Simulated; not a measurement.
# Cu_i (void) (+1) in a 128-atom cell of C (Fd-3m), part 2 of 2

How does the lattice of C (Fd-3m) respond to Cu_i (void) at charge +1, and which states lie at the filling edge? The model is a cell of 128 host atoms with 1 Cu put in.

Plane-wave PAW DFT, PBEsol; relaxation and single points of a defect supercell at fixed charge in a uniform background.

So far: Starting point; Relaxation, PBEsol.

## Step 3: Levels and charges at this geometry

Level of this step: plane-wave PAW DFT, PBEsol; single point of a charged defect supercell on the structure relaxed with PBEsol; PAW set soft_1.

Defect states can disperse in a cell of this size, so the energy is taken again at a 2×2×2 shifted mesh, on the relaxed structure. This run also reports how far each state near the gap is spread.

The sampling is now a 2×2×2 shifted mesh.

The input, qp1.point/input.yaml:

```yaml
crystal:
  checkpoint: "../qp1.relax.run"
  host: checkpoint
total_charge: 1
basis:
  ecutwfc: 420
  xc_grid: 2
hamiltonian:
  xc: pbesol
  pseudopotentials: { kind: paw, paw: { folder: soft_1 }, xc_functional: pbe }
kpoints:
  mp_grid: { grid: [2, 2, 2], shift: [0.5, 0.5, 0.5] }
scf:
  occupations: { method: fermi_dirac, width: 0.01 }
  max_iter: 60
output:
  forces: true
  eigenvalues: true
  charged_corrections:
    epsilon: 5.87
    static_epsilon: 5.87
    defect_position: [0.1875, 0.6875, 0.6875]
  eigenstates: { localisation: true }
  populations: true
  band_densities: [{ bands: [v1, v1] }, { bands: [c1, c1] }]
  write_density: true
  write_potential: true
  volumetric_format: npy
checkpoint:
  read: "../qp1.relax.run"
  write: "../qp1.point.run"
  compress: false
  write_wavefunctions: false
  write_every: 100000
```

Launch:

```bash
> dft run input.yaml --threads 4 --pin off --max-ram 7536MiB --backend cpu --events-out ev --progress --plain --runs-dir out
```

Numbers of over 12 decimals in the logs are rounded to 6 here.

The program printed:

```text
[...]
crystal.checkpoint: the structure is that of <dir>, a `relax` run, at its step 7: its result, under pbesol at a charge of 1 e; 129 atoms read, 0 with a starting moment; crystal.structure_sha256 for this input is
[...]
Crystal: 129 atoms, lattice volume = 718.100 Å³
Basis set: ecut = 420 eV, 14163 PW (Γ), exchange–correlation on 144×144×144 points (8 copies of the dense FFT grid, shifted against one another)
Bands: 394, of which v1, the nominal top of the filled ones, is band 265 counted from 1 (264 counted from 0)
Symmetry: 1 space group operations
[...]
k-points: 4 of 8 (time reversal used)
[...]
iter 1 solved again at ethr=6.59e-6 eV; its pass at ethr=3.10e-3 eV (dr2=3.49e-2 eV) is discarded
[...]
SCF iter   7: F=-38161.920249 eV  HF=-38161.920249 eV  |F-HF|=6.54e-9  |Δ(HF+E_count)|=   7.26e-8  Δρ=3.69e-6  dr2=4.90e-8  ethr=1.89e-11  ⟨swp⟩=12.5  Hψ=9120  notcnv=0
SCF 1 converged in 7 iterations: F = -38161.920249 eV  dr2 = 4.90e-8
[...]
SCF converged after 7 iterations
Free energy (F): -38161.920249 eV
[...]
Internal energy: -38161.920249 eV  (E = F + TS)
E sigma→0 (E₀):  -38161.920249 eV
Fermi energy:    15.828849 eV
[...]
--- Forces (eV/Å), atoms counted from 1 ---
  atom   1  C      0.03286468     0.03566588     0.03744074
  atom   2  C     -0.03481857    -0.03687268    -0.03825118
  [... 21 atoms left out ...]
  atom  24  C     -0.00597981    -0.01396556    -0.02887453
  [... 5 atoms left out ...]
  atom  30  C     -0.01480970    -0.02973307    -0.00640397
  atom  31  C      0.03745253     0.08315714     0.07041492
  atom  32  C     -0.05577940    -0.06406555    -0.06618129
  [... 21 atoms left out ...]
  atom  54  C     -0.03245608    -0.00575463    -0.01059205
  atom  55  C      0.07293683     0.04371033     0.08288459
  atom  56  C     -0.07306985    -0.05287048    -0.06915060
  [... 4 atoms left out ...]
  atom  61  C      0.07914820     0.07456295     0.04304096
  [... 1 atom left out ...]
  atom  63  C      0.02532252     0.02061303     0.02033796
  [... 65 atoms left out ...]
  atom 129  Cu    -0.01465426    -0.02804298    -0.02202039
  max |Σ_I F_I| component: 9.91e-6 eV/Å
--- Charged-cell corrections in eV (Makov–Payne, q = +1.000 e, ε = 5.870) ---
[...]
E_corr1          = +0.395605  (monopole, q²α_M/2εL)
[...]
--- Band table (eV) ---
[...]
[... further k-points left out ...]
--- Löwdin populations: 129 sites ---
  site symbol       q [e]
     0      C      3.9838
     1      C      3.9809
  [... 21 atoms left out ...]
    23      C      4.0374
  [... 5 atoms left out ...]
    29      C      4.0367
    30      C      4.0867
    31      C      4.0497
  [... 21 atoms left out ...]
    53      C      4.0378
    54      C      4.0867
    55      C      4.0510
  [... 4 atoms left out ...]
    60      C      4.0867
  [... 1 atom left out ...]
    62      C      4.0821
  [... 65 atoms left out ...]
   128     Cu     17.8149
  spilling = 0.003320 (of n_electrons = 530.000000)
--- Band densities, each state counted as filled ---
  window                                       electrons  max residual (eV)  cut levels
  bands: [v1, v1]                               2.000000             3.4e-9           0
  bands: [c1, c1]                               2.000000             1.0e-4           1
```

Wall time 2.4 min (4 threads of Arm Neoverse V1, shared host); peak memory 4.9 GiB.

In the SCF lines HF is the Harris–Foulkes energy and dr2 the Hartree energy of the density residual, in eV; the loop may stop once dr2 is under the threshold and the program's other checks hold. Hψ counts applications of the Hamiltonian.

Under PBEsol at a 2×2×2 shifted mesh the largest force component on this structure is 0.09 eV/Å.

From eigenstates.tsv, first k-point; energies on the run's zero. The participation number counts the atoms that a state is spread over, of 129; bands count from 0.

| spin | band | energy (eV) | occupation | participation | largest share on | share |
| --- | --- | --- | --- | --- | --- | --- |
| both | 259 | 12.593 | 2.00 | 101.8 | Cu129 | 0.04 |
| both | 260 | 13.127 | 2.00 | 13.4 | Cu129 | 0.25 |
| both | 261 | 13.127 | 2.00 | 13.4 | Cu129 | 0.25 |
| both | 262 | 13.192 | 2.00 | 122.5 | Cu129 | 0.02 |
| both | 263 | 13.658 | 2.00 | 126.4 | Cu129 | 0.02 |
| both | 264 | 13.660 | 2.00 | 126.4 | Cu129 | 0.02 |
| both | 265 | 18.062 | 0.00 | 60.4 | C56 | 0.05 |
| both | 266 | 18.063 | 0.00 | 60.5 | C54 | 0.04 |
| both | 267 | 18.244 | 0.00 | 98.1 | C31 | 0.03 |
| both | 268 | 18.399 | 0.00 | 111.4 | C31 | 0.02 |
| both | 269 | 18.401 | 0.00 | 111.2 | C30 | 0.02 |

Under PBEsol at the first k-point of a 2×2×2 shifted mesh, the highest filled state is spread over 126 of 129 atoms, and the lowest empty one, 4.40 eV above it, is spread over 60 of 129 atoms.

Löwdin populations of the atoms near the centre, and their excess over far atoms of the same element, which can also hold differences between inequivalent host sites (the log counts sites from 0):

| atom | distance from the centre (Å) | electrons | excess |
| --- | --- | --- | --- |
| Cu129 | 0.05 | 17.815 | - |
| C31 | 1.72 | 4.087 | 0.105 |
| C55 | 1.72 | 4.087 | 0.105 |
| C61 | 1.72 | 4.087 | 0.105 |
| C63 | 1.76 | 4.082 | 0.100 |
| C24 | 1.90 | 4.037 | 0.056 |
| C30 | 1.90 | 4.037 | 0.055 |
| C54 | 1.91 | 4.038 | 0.056 |

Smooth density of the highest filled band in the ac plane at fractional y = 0.688, through the centre, with atoms of Cu within 0.45 Å of it.

Values in Å⁻³, 13 rows by 16 columns, each cell a mean:
```
0.00 0.00 0.00 0.00 0.00 0.00 0.00 0.00 0.00 0.00 0.00 0.00 0.00 0.00 0.00 0.00
0.00 0.00 0.00 0.00 0.00 0.00 0.00 0.00 0.00 0.00 0.00 0.00 0.00 0.00 0.00 0.00
0.01 0.00 0.00 0.01 0.02 0.01 0.00 0.00 0.01 0.00 0.00 0.00 0.01 0.00 0.00 0.01
0.01 0.00 0.16 0.24 0.01 0.01 0.00 0.00 0.00 0.00 0.00 0.00 0.00 0.00 0.00 0.00
0.00 0.00 0.04 0.20 0.02 0.00 0.00 0.00 0.00 0.00 0.00 0.00 0.00 0.00 0.00 0.00
0.01 0.00 0.00 0.00 0.00 0.00 0.00 0.01 0.01 0.00 0.00 0.00 0.01 0.00 0.00 0.00
0.01 0.00 0.00 0.01 0.02 0.01 0.00 0.00 0.01 0.00 0.00 0.00 0.00 0.00 0.00 0.00
0.00 0.00 0.00 0.00 0.00 0.00 0.00 0.00 0.00 0.00 0.00 0.00 0.00 0.00 0.00 0.00
0.00 0.00 0.00 0.00 0.00 0.00 0.00 0.00 0.00 0.00 0.00 0.00 0.00 0.00 0.00 0.00
0.01 0.00 0.00 0.00 0.01 0.00 0.00 0.00 0.01 0.00 0.00 0.00 0.01 0.00 0.00 0.00
0.00 0.00 0.00 0.00 0.00 0.00 0.00 0.00 0.00 0.00 0.00 0.00 0.00 0.00 0.00 0.00
0.00 0.00 0.00 0.00 0.00 0.00 0.00 0.00 0.00 0.00 0.00 0.00 0.00 0.00 0.00 0.00
0.01 0.00 0.00 0.00 0.01 0.00 0.00 0.00 0.01 0.00 0.00 0.00 0.01 0.00 0.00 0.00
```
Columns run along a (10.1 Å), rows up along c (10.1 Å). Atoms in or near the plane, at fractional coordinates: Cu at (0.19, 0.69).

Smooth density of the lowest empty band in the ac plane at fractional y = 0.688, through the centre, with atoms of Cu within 0.45 Å of it.

Ten steps, logarithmic in the rise over the least value, from '0' (0.00 Å⁻³) to '9' (0.19 Å⁻³), each cell a mean:
```
2122210011100000000112101222
1111222111000000000000011232
2121123322100000111110012333
3111113443210111111121012344
3100002344321121111122112344
3001331034421010011111101344
3103785113332000001110001234
2102698401222100000100001233
2111256301112210000110001122
2122111101211221001111101122
2111111011111122100121110112
2122233333211211100011110012
2222234444432222110011111011
1112233444432221110000111001
0011112233322111100000000000
1000000012211000001111000011
1110000011000100001111110011
1111000122000221000111110001
1111101112100121111111111000
0111111111110011111111111000
0000000111110001121110010000
1100000011110000111110000111
1111000011100010011111000112
1122100121100011000122100122
```
Columns run along a (10.1 Å), rows up along c (10.1 Å). Atoms in or near the plane, at fractional coordinates: Cu at (0.19, 0.69).

Electrostatic potential energy in the ac plane at fractional y = 0.688, through the centre, with atoms of Cu within 0.45 Å of it. With pseudopotentials it is smooth inside the atoms' cores, unlike the true potential.

Ten even steps from '_' (-19 eV) to '@' (15 eV), each cell a mean:
```
##++##@@@@@@@@##++##@@@@@@@@##++##@@@@@@@@##++##@@@@@@@@
@@@@@@@@@@@@@@@@@@@@@@@@@@@@@@@@@@@@@@@@@@@@@@@@@@@@@@@@
@@@@@@@@@@@@@@@@@@@@@@@@@@@@@@@@@@@@@@@@@@@@@@@@@@@@@@@@
%%@@@@@@@@@@%%##%%@@@@@@@@%%%%@@@@@@@@%%%%%%@@@@@@@@%%##
--##%%##**##**--==##@@@@%%++::++%%@@@@%%++::++%%@@@@##--
::==++..__..====--**%%@@@@**::..**@@@@@@**....##@@@@%%++
##**++________--**##%%@@@@@@##++**@@@@@@@@**++##@@@@@@%%
@@@@%%--________**%%@@@@@@@@@@@@@@@@@@@@@@@@@@@@@@@@@@@@
@@@@@@%%--______++%%@@@@@@@@@@@@@@@@@@@@@@@@@@@@@@@@@@@@
%%@@@@@@%%**----##%%@@@@@@%%%%@@@@@@@@@@%%%%@@@@@@@@@@%%
::**%%@@@@%%**++**%%@@@@%%++--++%%@@@@%%++::++%%@@@@%%++
..::##@@@@@@**::--##@@@@@@**::..**@@@@@@**....**@@@@@@**
**++##@@@@@@%%++--**%%@@@@@@##++**@@@@@@@@**++##@@@@@@%%
@@%%%%@@@@@@@@@@%%%%@@@@@@@@@@@@%%@@@@@@@@@@@@@@@@@@@@@@
@@@@@@@@@@@@@@@@@@@@@@@@@@@@@@@@@@@@@@@@@@@@@@@@@@@@@@@@
%%@@@@@@@@@@%%%%@@@@@@@@@@%%%%@@@@@@@@@@%%%%@@@@@@@@@@%%
::++%%@@@@%%++::++%%@@@@%%++::++%%@@@@%%++::++%%@@@@%%++
....**@@@@@@**....**@@@@@@**....**@@@@@@**....**@@@@@@**
**++##@@@@@@@@**++**@@@@@@@@**==**@@@@@@@@##++##@@@@@@@@
@@@@@@@@@@@@@@@@%%%%@@@@@@@@@@%%%%@@@@@@@@@@@@@@@@@@@@@@
@@@@@@@@@@@@@@@@@@@@@@@@@@@@@@@@@@@@@@@@@@@@@@@@@@@@@@@@
##@@@@@@@@@@####@@@@@@@@@@%%%%@@@@@@@@%%##%%@@@@@@@@%%##
::++%%@@@@%%++::++%%@@@@%%++::++%%@@@@%%==::++%%@@@@%%++
....**@@@@@@**....**@@@@@@**....**@@@@@@**....##@@@@@@**
```
Columns run along a (10.1 Å; values clipped at the 3rd and 97th percentile), rows up along c (10.1 Å). Atoms in or near the plane, at fractional coordinates: Cu at (0.19, 0.69).

From the caveats of place-levels on the PBEsol run of this state at a 2×2×2 shifted mesh, each cut to its opening words:

- charge +1: it parts from the run at its places by a charge that spreads by about 2.3 Å along one vector (1.4 Å or more is wide), by its potential at epsilon 5.87, taken [...]

## Step 4: Summary of results

| Item | Value |
| --- | --- |
| charge | +1 |
| total moment | none, the run has no spin polarisation |
| energy gained in the first finished relaxation of this state as set up | 14.11 eV, from the start as set up |
| largest displacement from the places given at the start | 0.22 Å |
| neighbours of Cu129 | C 1.71, C 1.74, C 1.74, C 1.74, C 1.88, C 1.89, C 1.89, C 1.93, C 1.93, C 1.93 Å |
| highest filled state at the first k-point | spread over 126 of 129 atoms |
| lowest empty state at the first k-point | 4.40 eV above it, spread over 60 of 129 atoms |

In words: At charge +1 the cell relaxes by 14.11 eV from its start (a figure that depends in part on that start) in its first finished relaxation; after the last one (PBEsol) atoms stand up to 0.22 Å from the places given at the start; at the first k-point the highest filled state is spread over 126 of 129 atoms and the lowest empty one lies 4.40 eV above it. place-levels (PBEsol) holds charge +1 at 0 μB, and puts (+2/+1) at -0.01 eV (with band filling) and (+1/0) at 2.73 eV above the valence top, with a gap of 4.02 eV. The energy fell by 14.110 eV from the randomly displaced start; against the sites as typed, C63 ends farthest off, by 0.22 Å, once the mean shift is taken out. Against a neutral run at the same places, place-levels reads the difference in charge as wide (2.31 Å where it is widest against the cell, wide from 1.42 Å); the carrier so read can be that of either run. Limits: PBEsol makes the gap too small and tends to spread out bound carriers.

[Logs are printed without paths, hosts, clocks, repeated set-up lines and the standing remarks that a program may print on its own settings, such as how far it seeks lower states.]

[Hosts, paths, dates, database ids (printed as entryN), source tags and the programs' standing remarks are cut or masked in the printed files.]

[A defect's name tells the site on which it was built; relaxed atoms can leave that site.]

[For some hosts the program warned that the k-mesh of the response run may be too coarse for force constants and the static dielectric constant; such warnings are not shown here.]
